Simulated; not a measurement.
# ZnS (F-43m) under biaxial strain in the (001) plane, part 3 of 3

Aim: how do the optical modes of ZnS (F-43m) shift and split under this strain?

DFT PBE, scalar-relativistic, plane waves, PAW; PAW set soft_1.

So far, mean high-frequency dielectric constant: step 4 (modes at rest) 5.94; step 6 (strain 4 %) 6.03.

The database entry behind the starting cell differs from later determinations by our own check (about 0.1 % short), so it need not match the best structure at ambient conditions.

### 8. Modes of this member: biaxial strain of -4 % in the (001) plane

The zone-centre modes follow for biaxial strain of -4 % in the (001) plane, with the response to a field.

input.yaml reads:

```yaml
crystal:
  lattice:
    - [0.0, 2.6129576241, 2.8444660862]
    - [2.6129576241, 0.0, 2.8444660862]
    - [2.6129576241, 2.6129576241, 0.0]
  atoms:
    - { symbol: S, position: [0.0, 0.0, 0.0] }
    - { symbol: Zn, position: [0.75, 0.75, 0.75] }
kpoints:
  mp_grid: { grid: [12, 12, 12] }
hamiltonian:
  xc: pbe
  pseudopotentials: { kind: paw, paw: { folder: soft_1 } }
scf:
  occupations: { method: fixed }
output:
  eigenvalues: true
phonons:
  method: dfpt
  dielectric: true
  rigid_motions: translations
```

Command:

```sh
$ dft run input.yaml --threads 4 --pin off --max-ram 10240MiB --backend cpu --events-out ev --progress --plain --runs-dir out
```

Numbers of over 12 decimals in the logs are rounded to 6 here.

Output:

```text
[...]
Crystal: 2 atoms, lattice volume = 38.841 Å³
Basis set: ecut = 420 eV, 773 PW (Γ), exchange–correlation on 54×54×54 points (8 copies of the dense FFT grid, shifted against one another)
Bands: 13, of which v1, the nominal top of the filled ones, is band 9 counted from 1 (8 counted from 0)
Symmetry: 8 space group operations
k-points: 868 of 1728 (irreducible under 1 space group operation, time reversal used)
[...]
optical modes at Γ + LO–TO along q̂ = [1.0000, 0.0000, 0.0000]:
      ω (cm⁻¹)  modes    IR ((D/Å)²/amu)
[...]
optical modes at Γ + LO–TO along q̂ = [0.0000, 1.0000, 0.0000]:
      ω (cm⁻¹)  modes    IR ((D/Å)²/amu)
[...]
283.61      1             4.8484
        331.82      1             3.9084
  optical modes at Γ + LO–TO along q̂ = [0.0000, 0.0000, 1.0000]:
      ω (cm⁻¹)  modes    IR ((D/Å)²/amu)
        271.01      2             7.8168
        351.19      1             4.8484
[key lines of the parts left out:]
SCF converged after 9 iterations
Free energy (F): -4222.697499 eV
Fermi energy:    6.084121 eV
```

Run time: 2 min. Hardware: 4 threads of Arm Neoverse V1, shared host; peak memory 1.8 GiB; 7.8 min of CPU time.

This step gave:

| Item | Value |
| --- | --- |
| sum-rule residual before enforcement | 2.77e-4 eV/Å² |
| miss of the charge sum rule | 9.73e-4 e |
| estimated error of the dielectric tensor | 0.01590 |
| estimated error of the Born charges | 0.01319 e |
| highest optical mode at the zone centre (no LO-TO term) | 283.6 cm⁻¹ |
| lowest optical zone-centre mode | 271.0 cm⁻¹ |
| mean high-frequency dielectric constant | 5.972 |
| largest Born charge (third of the trace) | -1.981 e |
| mean static dielectric constant | 9.023 |
| top of the zone-centre spectrum with the field | 351.2 cm⁻¹ |

Without the LO-TO term. Patterns of degenerate modes are one choice out of their space. Modes at Γ, with each element's share of the kinetic energy:

| mode | frequency (cm⁻¹) | symmetry | S % | Zn % |
| --- | --- | --- | --- | --- |
| 1 | 0.0 | acoustic | 33 | 67 |
| 2 | 0.0 | acoustic | 33 | 67 |
| 3 | 0.0 | acoustic | 33 | 67 |
| 4 | 271.0 | E | 67 | 33 |
| 5 | 271.0 | E | 67 | 33 |
| 6 | 283.6 | B2 | 67 | 33 |

Transverse modes. Infrared lines, with heights relative to the strongest:

| position (cm⁻¹) | label | relative intensity |
| --- | --- | --- |
| 271 | E | 100 |
| 284 | B2 | 62 |

Without the LO-TO term the lowest optical mode is real, 271 cm⁻¹, and the highest lies at 283.6 cm⁻¹.

### 9. All members side by side

The members are set side by side, also those not shown above.

Stress is positive in compression; energies are extrapolated to zero smearing, and E0 is that at rest; the axis is the normal of the plane; the edges not held and the atoms are relaxed in each cell. State of the crystal along the series:

| strain (%) | in-plane stress (GPa) | free strain along [001] (%) | E - E0 (meV/atom) | gap on mesh (eV) | ε∞ along the axis | ε∞ across the axis, mean | ε0 along the axis | ε0 across the axis, mean | largest Born charge in size, a third of the trace (e) | top mode with the field, highest of q along x, y and z (cm⁻¹) |
| --- | --- | --- | --- | --- | --- | --- | --- | --- | --- | --- |
| -4 | 3.984 | 4.506 | 19.33 | 2.028 | 6.207 | 5.855 | 9.516 | 8.777 | 1.981 | 351.2 |
| -3 | 2.903 | 3.389 | 10.65 | 2.03 | 6.124 | 5.864 | 9.459 | 8.883 | 1.989 | 344.8 |
| -2 | 1.88 | 2.269 | 4.64 | 2.028 | 6.052 | 5.88 | 9.414 | 9.013 | 1.997 | 338.6 |
| -1 | 0.9148 | 1.137 | 1.139 | 2.021 | 5.989 | 5.904 | 9.377 | 9.167 | 2.007 | 332.5 |
| 0 | 6.32e-5 | 0 | 0 | 2.011 | 5.936 | 5.936 | 9.347 | 9.347 | 2.018 | 326.4 |
| 1 | -0.8559 | -1.165 | 1.093 | 1.927 | 5.891 | 5.974 | 9.325 | 9.554 | 2.029 | 324.7 |
| 2 | -1.667 | -2.342 | 4.271 | 1.847 | 5.854 | 6.021 | 9.309 | 9.792 | 2.042 | 322.9 |
| 3 | -2.432 | -3.536 | 9.419 | 1.77 | 5.826 | 6.074 | 9.3 | 10.06 | 2.056 | 320.9 |
| 4 | -3.154 | -4.75 | 16.41 | 1.696 | 5.805 | 6.136 | 9.296 | 10.37 | 2.071 | 318.8 |

Without the LO-TO term; optical modes are counted from below at rest and tracked from member to member by their patterns, and modes that stay within 0.3 cm⁻¹ of each other stand once; labels, where given, are those at rest; the edges not held and the atoms are relaxed in each cell. Optical modes along the series:

| strain (%) | optical mode 1 T2, singlet (cm⁻¹) | optical mode 2 T2, doublet (cm⁻¹) |
| --- | --- | --- |
| -4 | 283.6 | 271 |
| -3 | 277.5 | 268.7 |
| -2 | 271.5 | 266.1 |
| -1 | 265.7 | 263.3 |
| 0 | 260.1 | 260.1 |
| 1 | 254.8 | 256.8 |
| 2 | 249.8 | 253.2 |
| 3 | 244.9 | 249.3 |
| 4 | 240.2 | 245.2 |

Value and slope at zero strain of a cubic (a lower polynomial where under five rows exist) through the rows within 2 % of rest. Slopes at rest:

| mode | frequency (cm⁻¹) | shift per percent of strain (cm⁻¹) | shift per GPa of compressive stress (cm⁻¹) |
| --- | --- | --- | --- |
| optical mode 1 T2, singlet | 260.2 | -5.44 | 6.14 |
| optical mode 2 T2, doublet | 260.2 | -3.24 | 3.67 |

### 10. Summary of results

```json
{
  "members": "9",
  "highest optical mode at the zone centre (no LO-TO term), at rest": "260.1 cm⁻¹",
  "biaxial modulus in the (001) plane": "88.5 GPa",
  "optical mode 1 T2, singlet, shift per percent": "-5.44 cm⁻¹",
  "optical mode 2 T2, doublet, shift per percent": "-3.24 cm⁻¹"
}
```

In words: The stress changes by 0.88 GPa for each percent, a biaxial modulus of 88 GPa in the (001) plane. For each percent the free edge responds with -1.15 %. The strain lowers the symmetry: the level at 260.1 cm⁻¹ splits, into 283.6 and 271.0 cm⁻¹ at -4 %. The fastest shift in the table of slopes is -5.4 cm⁻¹ for each percent (optical mode 1 T2, singlet), or 6.1 cm⁻¹ for each GPa of compressive stress. For small strain, the measured shift of a line that Raman or infrared light can see, divided by its slope, estimates the stress, if the state of stress is of this kind. For infrared-active modes these slopes hold for the transverse lines; longitudinal ones carry the field and shift otherwise. These are harmonic frequencies at zero temperature: anharmonic shifts, linewidths and thermal expansion are left out. Only the zone centre was solved, so an instability at another wavevector cannot show here.

[Logs are printed without paths, hosts, clocks, repeated set-up lines and the standing remarks that a program may print on its own settings, such as how far it seeks lower states.]

[Hosts, paths, dates, database ids (printed as entryN), source tags and the programs' standing remarks are cut or masked in the printed files.]
